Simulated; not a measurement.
# The substitutional impurity Bi_Zn in ZnGa2S4 (P-42m) at charge −1, part 2 of 2

How does the lattice of ZnGa2S4 (P-42m) respond to Bi_Zn at charge −1, and which states lie at the filling edge? The model is a cell of 56 host atoms with 1 Zn taken out and 1 Bi put in.

Plane-wave PAW DFT, PBEsol; relaxation and single points of a defect supercell at fixed charge in a uniform background.

So far: Starting point; Geometry, PBEsol.

## Step 3: Levels and charges at this geometry

Level of this step: plane-wave PAW DFT, PBEsol; single point of a charged defect supercell on the structure relaxed with PBEsol.

Defect states can disperse in a cell of this size, so the energy is taken again at a 2×2×2 shifted mesh, on the relaxed structure. This run also reports how far each state near the gap is spread.

The sampling is now a 2×2×2 shifted mesh.

qm1.point/input.yaml

```yaml
crystal:
  checkpoint: "../qm1.relax.run"
  host: checkpoint
total_charge: -1
basis:
  ecutwfc: 420
  xc_grid: 2
hamiltonian:
  xc: pbesol
kpoints:
  mp_grid: { grid: [2, 2, 2], shift: [0.5, 0.5, 0.5] }
scf:
  occupations: { method: fermi_dirac, width: 0.01 }
  max_iter: 100
output:
  forces: true
  eigenvalues: true
  charged_corrections:
    epsilon: [6.37, 6.37, 6.3]
    static_epsilon: [9.81, 9.81, 9.2]
    defect_position: [0.5, 0.5, 0.5]
  eigenstates: { localisation: true }
  populations: true
  band_densities: [{ bands: [v1, v1] }, { bands: [c1, c1] }]
  write_density: true
  write_potential: true
  volumetric_format: npy
  elf: true
checkpoint:
  read: "../qm1.relax.run"
  write: "../qm1.point.run"
  compress: false
  write_wavefunctions: false
  write_every: 100000
```

On the command line:

```sh
dft run input.yaml --threads 4 --pin off --max-ram 6594MiB --backend cpu --events-out ev --progress --plain --runs-dir out
```

Numbers of over 12 decimals in the logs are rounded to 6 here.

What it wrote:

```text
[...]
crystal.checkpoint: the structure is that of <dir>, a `relax` run, at its step 6: its result, under pbesol at a charge of -1 e; 56 atoms read, 0 with a starting moment; crystal.structure_sha256 for this input is
[...]
Crystal: 56 atoms, lattice volume = 1133.260 Å³
Basis set: ecut = 420 eV, 22207 PW (Γ), exchange–correlation on 144×144×144 points (8 copies of the dense FFT grid, shifted against one another)
Bands: 306, of which v1, the nominal top of the filled ones, is band 250 counted from 1 (249 counted from 0)
Symmetry: 1 space group operations
[...]
k-points: 4 of 8 (time reversal used)
[...]
Stability of the state it starts from, as read at its close in the unpolarized treatment: not read negative (Ritz values of 1 − χ₀K, real part plus size of imaginary part, from 1.1 to 1.3, by its mixing steps under no symmetry)
[...]
iter 1 solved again at ethr=2.74e-4 eV; its pass at ethr=3.10e-3 eV (dr2=1.37e0 eV) is discarded
[...]
SCF iter   9: F=-123445.496850 eV  HF=-123445.496850 eV  |F-HF|=1.01e-8  |Δ(HF+E_count)|=   6.49e-8  Δρ=1.15e-6  dr2=1.97e-8  ethr=2.00e-11  ⟨swp⟩=12.0  Hψ=9393  notcnv=0
SCF 1 converged in 9 iterations: F = -123445.496850 eV  dr2 = 1.97e-8
[...]
SCF converged after 9 iterations
Free energy (F): -123445.496850 eV
[...]
Internal energy: -123445.493060 eV  (E = F + TS)
E sigma→0 (E₀):  -123445.494955 eV
Entropy (-TS):   -0.003791 eV (-0.068 meV/atom)
Fermi energy:    8.553631 eV
[...]
--- Forces (eV/Å), atoms counted from 1 ---
  atom   1  Zn     0.00026218    -0.00020841     0.00020514
  atom   2  Ga    -0.03672654     0.02212742     0.01711240
  [... 8 atoms left out ...]
  atom  11  S     -0.09565206    -0.09659911     0.20675477
  [... 5 atoms left out ...]
  atom  17  Ga     0.12570675     0.11621840     0.10092817
  [... 3 atoms left out ...]
  atom  21  S     -0.09681284     0.09864706    -0.20796095
  [... 8 atoms left out ...]
  atom  30  Ga     0.11642501     0.12553931     0.10155377
  [... 3 atoms left out ...]
  atom  34  S      0.09966801    -0.09747652    -0.20912134
  [... 9 atoms left out ...]
  atom  44  Ga    -0.11799804    -0.12409319     0.10035166
  atom  45  Ga    -0.12407955    -0.11817653     0.10094230
  [... 4 atoms left out ...]
  atom  50  Bi    -0.00769221    -0.00450487     0.00008085
  atom  51  Ga     0.11728985    -0.12488343    -0.10102243
  [... 2 atoms left out ...]
  atom  54  S      0.10046835     0.09944197     0.21039315
  [... 2 atoms left out ...]
  max |Σ_I F_I| component: 2.67e-6 eV/Å
[...]
F Makov-Payne    = n/a  (the rows are of the electrons' constant alone; dft place-levels tells what screens the charge)
[...]
--- Band table (eV) ---
[...]
[... further k-points left out ...]
--- Löwdin populations: 56 sites ---
  site symbol       q [e]
     0     Zn     10.7101
     1     Ga     12.7987
  [... 8 atoms left out ...]
    10      S      6.1827
  [... 5 atoms left out ...]
    16     Ga     12.8163
  [... 3 atoms left out ...]
    20      S      6.1828
  [... 8 atoms left out ...]
    29     Ga     12.8163
  [... 3 atoms left out ...]
    33      S      6.1828
  [... 9 atoms left out ...]
    43     Ga     12.8162
    44     Ga     12.8162
  [... 4 atoms left out ...]
    49     Bi     14.2925
    50     Ga     12.8163
  [... 2 atoms left out ...]
    53      S      6.1828
  [... 2 atoms left out ...]
  spilling = 0.006584 (of n_electrons = 500.000000)
--- Band densities, each state counted as filled ---
  window                                       electrons  max residual (eV)  cut levels
  bands: [v1, v1]                               2.000000             1.7e-9           0
  bands: [c1, c1]                               2.000000             5.7e-8           0
```

Wall time 2.1 min (4 threads of Arm Neoverse V1, shared host); peak memory 4.8 GiB; 8.5 min of CPU time.

The column dr2 measures how far the density is from self-consistency, as an energy; F and HF (Harris–Foulkes) agree once it is small.

Under PBEsol at a 2×2×2 shifted mesh the largest force component on this structure is 0.21 eV/Å, so it isn't at rest in these settings.

States next to the filling edge at the first k-point, on the run's own zero (eigenstates.tsv). The participation number counts the atoms that a state is spread over, of 56; bands count from 0.

```
spin  band  energy (eV)  occupation  participation  largest share on  share
both   244        5.704        2.00           20.4               S20   0.10
both   245        5.720        2.00           39.5               S26   0.04
both   246        5.789        2.00           20.5               S28   0.08
both   247        5.836        2.00           27.8               S48   0.06
both   248        6.446        2.00            9.7               S11   0.15
both   249        8.514        1.96           40.0              Bi50   0.08
both   250        8.593        0.04           42.0              Bi50   0.07
both   251        8.675        0.00           16.0              Bi50   0.20
both   252        8.751        0.00           13.2              Bi50   0.23
both   253        8.920        0.00           13.8              Bi50   0.22
both   254        8.979        0.00           38.4              Bi50   0.05
```

Under PBEsol at the first k-point of a 2×2×2 shifted mesh, the highest filled state is spread over 40 of 56 atoms, and the lowest empty one, 0.08 eV above it, is spread over 42 of 56 atoms.

Löwdin populations of the atoms near the centre, and their excess over far atoms of the same element, which can also hold differences between inequivalent host sites (the log counts sites from 0):

```
atom  distance from the centre (Å)  electrons  excess
Bi50                          0.00     14.293       -
 S21                          2.65      6.183  -0.163
 S34                          2.65      6.183  -0.163
 S54                          2.65      6.183  -0.163
 S11                          2.65      6.183  -0.163
Ga44                          3.81     12.816   0.017
Ga45                          3.81     12.816   0.017
Ga17                          3.81     12.816   0.018
```

Smooth density of the highest filled band in the ac plane at fractional y = 0.500, through the centre, with atoms of Zn and Ga and Bi within 0.45 Å of it.

Values in units of 1e-3 Å⁻³, 13 rows by 16 columns, each cell a mean:
```
 1.7  0.4  0.7  1.6  1.8  1.1  0.5  0.6  1.0  0.4  0.8  1.6  1.7  0.9  0.4  1.0
 0.1  0.1  0.9  4.2  5.0  1.7  0.2  0.1  0.1  0.1  0.9  4.1  5.0  1.8  0.2  0.1
 0.1  0.2  1.9  3.1  2.6  3.3  0.3  0.2  0.2  0.2  1.8  5.1  0.7  3.3  0.4  0.1
 0.1  0.2  1.7  1.7  1.2  2.9  0.5  0.9  1.0  0.5  1.6  4.2 -1.2  2.9  0.3  0.1
 0.1  0.2  0.7  3.2  3.6  1.7  2.7  5.9  6.7  3.6  1.6  3.0  3.8  1.3  0.2  0.1
 0.6  0.3  0.7  1.6  2.1  3.2  7.0  8.4  8.5  7.9  4.1  2.2  1.8  1.0  0.4  0.4
 2.4  0.5  0.9  1.4  2.1  4.4  8.2  6.5  7.9  7.3  5.7  2.6  1.6  1.0  0.6  1.2
 0.3  0.2  0.6  1.7  2.2  2.7  6.1  9.5  9.8  7.4  3.4  2.2  2.0  1.0  0.3  0.2
 0.1  0.2  0.9  3.9  4.5  1.7  1.8  4.0  4.4  2.4  1.3  3.7  4.6  1.6  0.2  0.2
 0.1  0.2  2.0 -0.1 -1.6  3.3  0.4  0.5  0.6  0.3  1.8  3.6 -5.1  3.2  0.4  0.1
 0.1  0.2  1.7  5.2  5.7  3.0  0.3  0.2  0.2  0.2  1.6  5.9  5.0  3.0  0.3  0.2
 0.2  0.1  0.8  3.2  3.9  1.4  0.2  0.1  0.1  0.1  0.8  3.2  3.8  1.4  0.2  0.2
 3.2  0.5  0.8  1.4  1.5  1.0  0.6  0.9  1.7  0.4  0.9  1.4  1.5  0.9  0.5  1.7
```
Columns run along a (10.3 Å), rows up along c (10.6 Å). Atoms in or near the plane, at fractional coordinates: Zn at (0.00, 0.00), Ga at (0.24, 0.24), Zn at (0.00, 0.50), Ga at (0.24, 0.76), Zn at (0.50, 0.00), Ga at (0.76, 0.24), Bi at (0.50, 0.50), Ga at (0.76, 0.76).

Smooth density of the lowest empty band in the ac plane at fractional y = 0.500, through the centre, with atoms of Zn and Ga and Bi within 0.45 Å of it.

Ten even steps from '_' (-2.48 × 1e-2 Å⁻³) to '@' (1.33 × 1e-2 Å⁻³), each cell a mean:
```
##**************************##****************************
************######************************####************
************########********************########**********
**********##%%%%%%##******************####%%%%####********
********##%%%%##%%%%******************##%%%%##%%##********
********##%%==__##%%##****************##%%--__####********
********##%%##**%%##******************##%%##**%%##********
**********##%%%%####********************##%%%%####********
************########****##******##******########**********
************##################################************
************########%%%%%%######%%@@%%########************
##**********########%%@@@@##%%%%%%@@@@%%######**********##
##**********########%%@@@@##%%%%%%@@@@%%######************
************##########%%%%########%%%%########************
************####################################**********
**********##########********************########**********
**********##%%%%%%##******************####%%%%%%##********
********##%%++::##%%##****************##%%++::####********
********##%%**--##%%##****************##%%++--%%##********
**********##%%%%%%##******************##%%%%%%%%##********
**********####%%####********************##%%%%##**********
************######**********************########**********
**************##**************************####************
##**************************####************************##
```
Columns run along a (10.3 Å), rows up along c (10.6 Å). Atoms in or near the plane, at fractional coordinates: Zn at (0.00, 0.00), Ga at (0.24, 0.24), Zn at (0.00, 0.50), Ga at (0.24, 0.76), Zn at (0.50, 0.00), Ga at (0.76, 0.24), Bi at (0.50, 0.50), Ga at (0.76, 0.76).

ELF in the ac plane at fractional y = 0.500, through the centre, with atoms of Zn and Ga and Bi within 0.45 Å of it. It is the smooth field of the valence electrons, not physical close to the nuclei.

Ten even steps from '_' (0.00) to '@' (0.50), each cell a mean:
```
__..------..______..------..____::----::..______::----::__
::--==**++--......--****==--::----++**++::....::==**++----
--==**%%%%**==--==**%%@@##==----++%%@@##++----++##%%##++--
::--++%%%%**====++**@@@@##--::::++%%@@%%++====++##%%##==::
__..--++++==::..--==**++--..__..::==**++==::..--++++==::__
____..--==--......====--..______..::====::......====::..__
____::==++==....::====--..________::====--....::==++--..__
..::++##%%++======++++==::........--++++======++**%%**==..
::==##@@@@##++--==++++==--==++++======++==--==++%%@@@@**--
----**%%%%++::....----==**##%%%%##++==--::....--**%%##==--
..::--====::..____..--++%%##++**%%##==::..____..--++==--..
____----::..______..--##%%====::**%%++::________..----::__
__..------..______..--**%%++::--##%%++::______..::----::__
::--==****==..__..::--++##%%%%%%%%**==::......::++**++----
--==##@@@@**--::::======++**####++======--::--++%%@@%%++--
::--**@@@@##++====++++==------------++**++====++%%@@%%++::
__..--****++----====++--::..____..::==++==----==++**++::..
____..====--......====--..________::====--......====--..__
____::====--......==++==::______..--++==--....::====--..__
..::==****++==--==++####++::....--**%%**++----==++##++--..
::==**%%%%##====++##@@@@##==::--++%%@@%%**====++%%@@%%++--
----++####++--::--++##%%**------==##%%**==::::--**####==--
..::--====::..__..::====--::....--==++--..____..--====--..
____----::..______..::----______..----..________..----::__
```
Columns run along a (10.3 Å), rows up along c (10.6 Å). Atoms in or near the plane, at fractional coordinates: Zn at (0.00, 0.00), Ga at (0.24, 0.24), Zn at (0.00, 0.50), Ga at (0.24, 0.76), Zn at (0.50, 0.00), Ga at (0.76, 0.24), Bi at (0.50, 0.50), Ga at (0.76, 0.76).

## Step 4: A run that was set up wrongly

The same state is set up once more, with less care.

qm1.try0/input.yaml

```yaml
crystal:
  lattice:
    - [10.31580253, 0.0, 0.0]
    - [0.0, 10.31580253, 0.0]
    - [0.0, 0.0, 10.64936177]
  atoms:
    - { symbol: Zn, position: [5.651e-05, -9.223e-05, 0.000241] }
    - { symbol: Ga, position: [0.00043395, 0.24881238, 0.24996031] }
[... 8 atom lines left out ...]
    - { symbol: S, position: [0.34703812, 0.34687314, 0.63441562] }
[... 5 atom lines left out ...]
    - { symbol: Ga, position: [0.2430191, 0.50012511, 0.24295259] }
[... 3 atom lines left out ...]
    - { symbol: S, position: [0.34710075, 0.65287658, 0.36615077] }
[... 2 atom lines left out ...]
    - { symbol: Ga, position: [0.24299475, 0.4996708, 0.75755523] }
[... 5 atom lines left out ...]
    - { symbol: Ga, position: [0.5002707, 0.24287286, 0.24297961] }
[... 3 atom lines left out ...]
    - { symbol: S, position: [0.65299275, 0.34697609, 0.36621] }
[... 9 atom lines left out ...]
    - { symbol: Ga, position: [0.4998872, 0.75695386, 0.2430247] }
    - { symbol: Ga, position: [0.7570915, 0.49975355, 0.24306684] }
[... 4 atom lines left out ...]
    - { symbol: Bi, position: [0.4999206, 0.49981574, 0.50023998] }
    - { symbol: Ga, position: [0.50022442, 0.75691295, 0.75740136] }
    - { symbol: Ga, position: [0.75707392, 0.50006336, 0.75739539] }
[... 1 atom line left out ...]
    - { symbol: S, position: [0.6529338, 0.65277949, 0.63417772] }
[... 1 atom line left out ...]
    - { symbol: S, position: [0.86958575, 0.63544118, 0.88454205] }
  host:
    repeats: [2, 2, 2]
    atoms:
      - { symbol: Zn, position: [0.0, 0.0, 0.0] }
      - { symbol: Ga, position: [0.0, 0.5, 0.5] }
      - { symbol: Ga, position: [0.5, 0.0, 0.5] }
      - { symbol: S, position: [0.73454701, 0.73454701, 0.24007607] }
      - { symbol: S, position: [0.26545299, 0.26545299, 0.24007607] }
      - { symbol: S, position: [0.26545299, 0.73454701, 0.75992393] }
      - { symbol: S, position: [0.73454701, 0.26545299, 0.75992393] }
total_charge: -1
basis:
  ecutwfc: 420
  xc_grid: 2
hamiltonian:
  xc: pbesol
kpoints:
  mp_grid: { grid: [1, 1, 1] }
scf:
  occupations: { method: gaussian, width: 1.0 }
  max_iter: 100
output:
  forces: true
  eigenvalues: true
  charged_corrections:
    epsilon: [6.37, 6.37, 6.3]
    static_epsilon: [9.81, 9.81, 9.2]
    defect_position: [0.5, 0.5, 0.5]
```

What it wrote:

```text
[...]
band count auto-derived: 337 (N_el = 500.0; filled up to band 250; 306 by the electrons, moments and atoms)
[...]
Crystal: 56 atoms, lattice volume = 1133.260 Å³
Basis set: ecut = 420 eV, 22207 PW (Γ), exchange–correlation on 144×144×144 points (8 copies of the dense FFT grid, shifted against one another)
Bands: 337, of which v1, the nominal top of the filled ones, is band 250 counted from 1 (249 counted from 0)
Symmetry: 1 space group operations
[...]
k-points: 1
[...]
SCF iter   1: F=—  HF=-123446.649306 eV  |F-HF|=—  |Δ(HF+E_count)|=         —  Δρ=1.04e-2  dr2=9.14e-1  ethr=1.77e-3  ⟨swp⟩=7.0  Hψ=1495  notcnv=0
[...]
SCF iter  10: F=-123446.329709 eV  HF=-123446.329709 eV  |F-HF|=1.82e-9  |Δ(HF+E_count)|=   7.34e-8  Δρ=1.18e-6  dr2=1.13e-8  ethr=2.00e-11  ⟨swp⟩=4.0  Hψ=967  notcnv=0
SCF 1 converged in 10 iterations: F = -123446.329709 eV  dr2 = 1.13e-8
[...]
SCF converged after 10 iterations
Free energy (F): -123446.329709 eV
[...]
Internal energy: -123443.743789 eV  (E = F + TS)
E sigma→0 (E₀):  -123445.036749 eV
Entropy (-TS):   -2.585920 eV (-46.177 meV/atom)
Fermi energy:    7.593983 eV
[...]
--- Forces (eV/Å), atoms counted from 1 ---
  atom   1  Zn     0.00036762    -0.00010560     0.00021012
  atom   2  Ga    -0.02931629     0.02283857     0.00843465
  [... 8 atoms left out ...]
  atom  11  S     -0.04212536    -0.04257202     0.21295807
  [... 5 atoms left out ...]
  atom  17  Ga     0.09565111     0.09311807     0.08367428
  [... 3 atoms left out ...]
  atom  21  S     -0.04319045     0.04309813    -0.21364082
  [... 8 atoms left out ...]
  atom  30  Ga     0.09329564     0.09561363     0.08414274
  [... 3 atoms left out ...]
  atom  34  S      0.04367357    -0.04324527    -0.21446957
  [... 9 atoms left out ...]
  atom  44  Ga    -0.09385340    -0.09499649     0.08268440
  atom  45  Ga    -0.09505435    -0.09407123     0.08306938
  [... 4 atoms left out ...]
  atom  50  Bi    -0.00293342    -0.00164641     0.00005069
  atom  51  Ga     0.09378901    -0.09545127    -0.08303581
  [... 2 atoms left out ...]
  atom  54  S      0.04435271     0.04375007     0.21525509
  [... 2 atoms left out ...]
  max |Σ_I F_I| component: 1.32e-6 eV/Å
[...]
--- Band table (eV) ---
[...]
```

The job ended after 16 s (4 threads; peak memory 1.5 GiB; 61 s of CPU time).

The run finished. A setting was moved off its sound value on purpose, so it serves as a test and not as the result.

The fault put into the input: a smearing of electronvolts.

What was changed: scf.occupations = {"method": "gaussian", "width": 1.0} (was {"method": "fixed"}).

Its energy stands 1.647 eV below that of the sound run, in free energy, which holds the smearing's entropy term.

From the caveats of place-levels on the PBEsol run of this state at a 2×2×2 shifted mesh, each cut to its opening words:

- charge −1: how wide its charge is, is not read beside other atoms or cores, and a band state would take no correction
- charge −1: a band-filling correction moves a carrier to the host's band edge, which changes its energy by -0.939 eV
- charge −1: its alignment with the host at atomic sites is doubtful: the mean over the far sites moves by -0.0594 eV from their farther parts to their nearer, more than [...]
- charge −1: the host's ions (past the first shell or, of a walk that freed a part, those that it held) aren't shown at rest: they stand up to 0.107 Å off their sites, 3.71 [...]
- charge −1: its sublattices stand up to 0.0092 Å off the host's, which by the two runs' forces adds about -0.01 eV to its energy against the host's, and moves the band [...]
- charge −1: its displacements don't fall off away from the defect: farther atoms stand 0.047 Å off the host's places

## Step 5: Results

```
charge                                                                 : −1
total moment                                                           : none, the run has no spin polarisation
energy gained in the first finished relaxation of this state as set up : 3.53 eV, from the randomly displaced start
largest displacement from the ideal sites                              : 0.33 Å
neighbours of Bi50                                                     : S 2.65, S 2.65, S 2.65, S 2.65, Ga 3.81, Ga 3.81, Ga 3.81, Ga 3.81, Ga 3.81, Ga 3.81, Ga 3.81, Ga 3.81 Å
move of Bi50 off its site                                              : 0.00 Å
highest filled state at the first k-point                              : spread over 40 of 56 atoms
lowest empty state at the first k-point                                : 0.08 eV above it, spread over 42 of 56 atoms
```

What this shows: At charge −1 the cell relaxes by 3.53 eV from its start (a figure that depends in part on that start) in its first finished relaxation; after the last one (PBEsol) atoms stand up to 0.33 Å from the ideal sites; at the first k-point the highest filled state is spread over 40 of 56 atoms and the lowest empty one lies 0.08 eV above it. place-levels (PBEsol) holds charge −1 at 0 μB, and puts (0/−1) at 2.03 eV (with band filling) above the valence top, with a gap of 2.03 eV. The energy fell by 3.531 eV from the randomly displaced start; against the sites as typed, S11 ends farthest off, by 0.33 Å, once the mean shift is taken out. Under PBEsol at a 2×2×2 shifted mesh, the place-levels run that reads this state adds a band-filling term of -0.94 eV, which it does where it finds carriers beyond a band edge of the host. Limits: PBEsol makes the gap too small and tends to spread out bound carriers; spin–orbit coupling, which can matter with heavy atoms, is left out; force components of up to 0.21 eV/Å remain in a run at the final settings.

[Logs are printed without paths, hosts, clocks, repeated set-up lines and the standing remarks that a program may print on its own settings, such as how far it seeks lower states.]

[Hosts, paths, dates, database ids (printed as entryN), source tags and the programs' standing remarks are cut or masked in the printed files.]

[A defect's name tells the site on which it was built; relaxed atoms can leave that site.]

[For some hosts the program warned that the k-mesh of the response run may be too coarse for force constants and the static dielectric constant; such warnings are not shown here.]
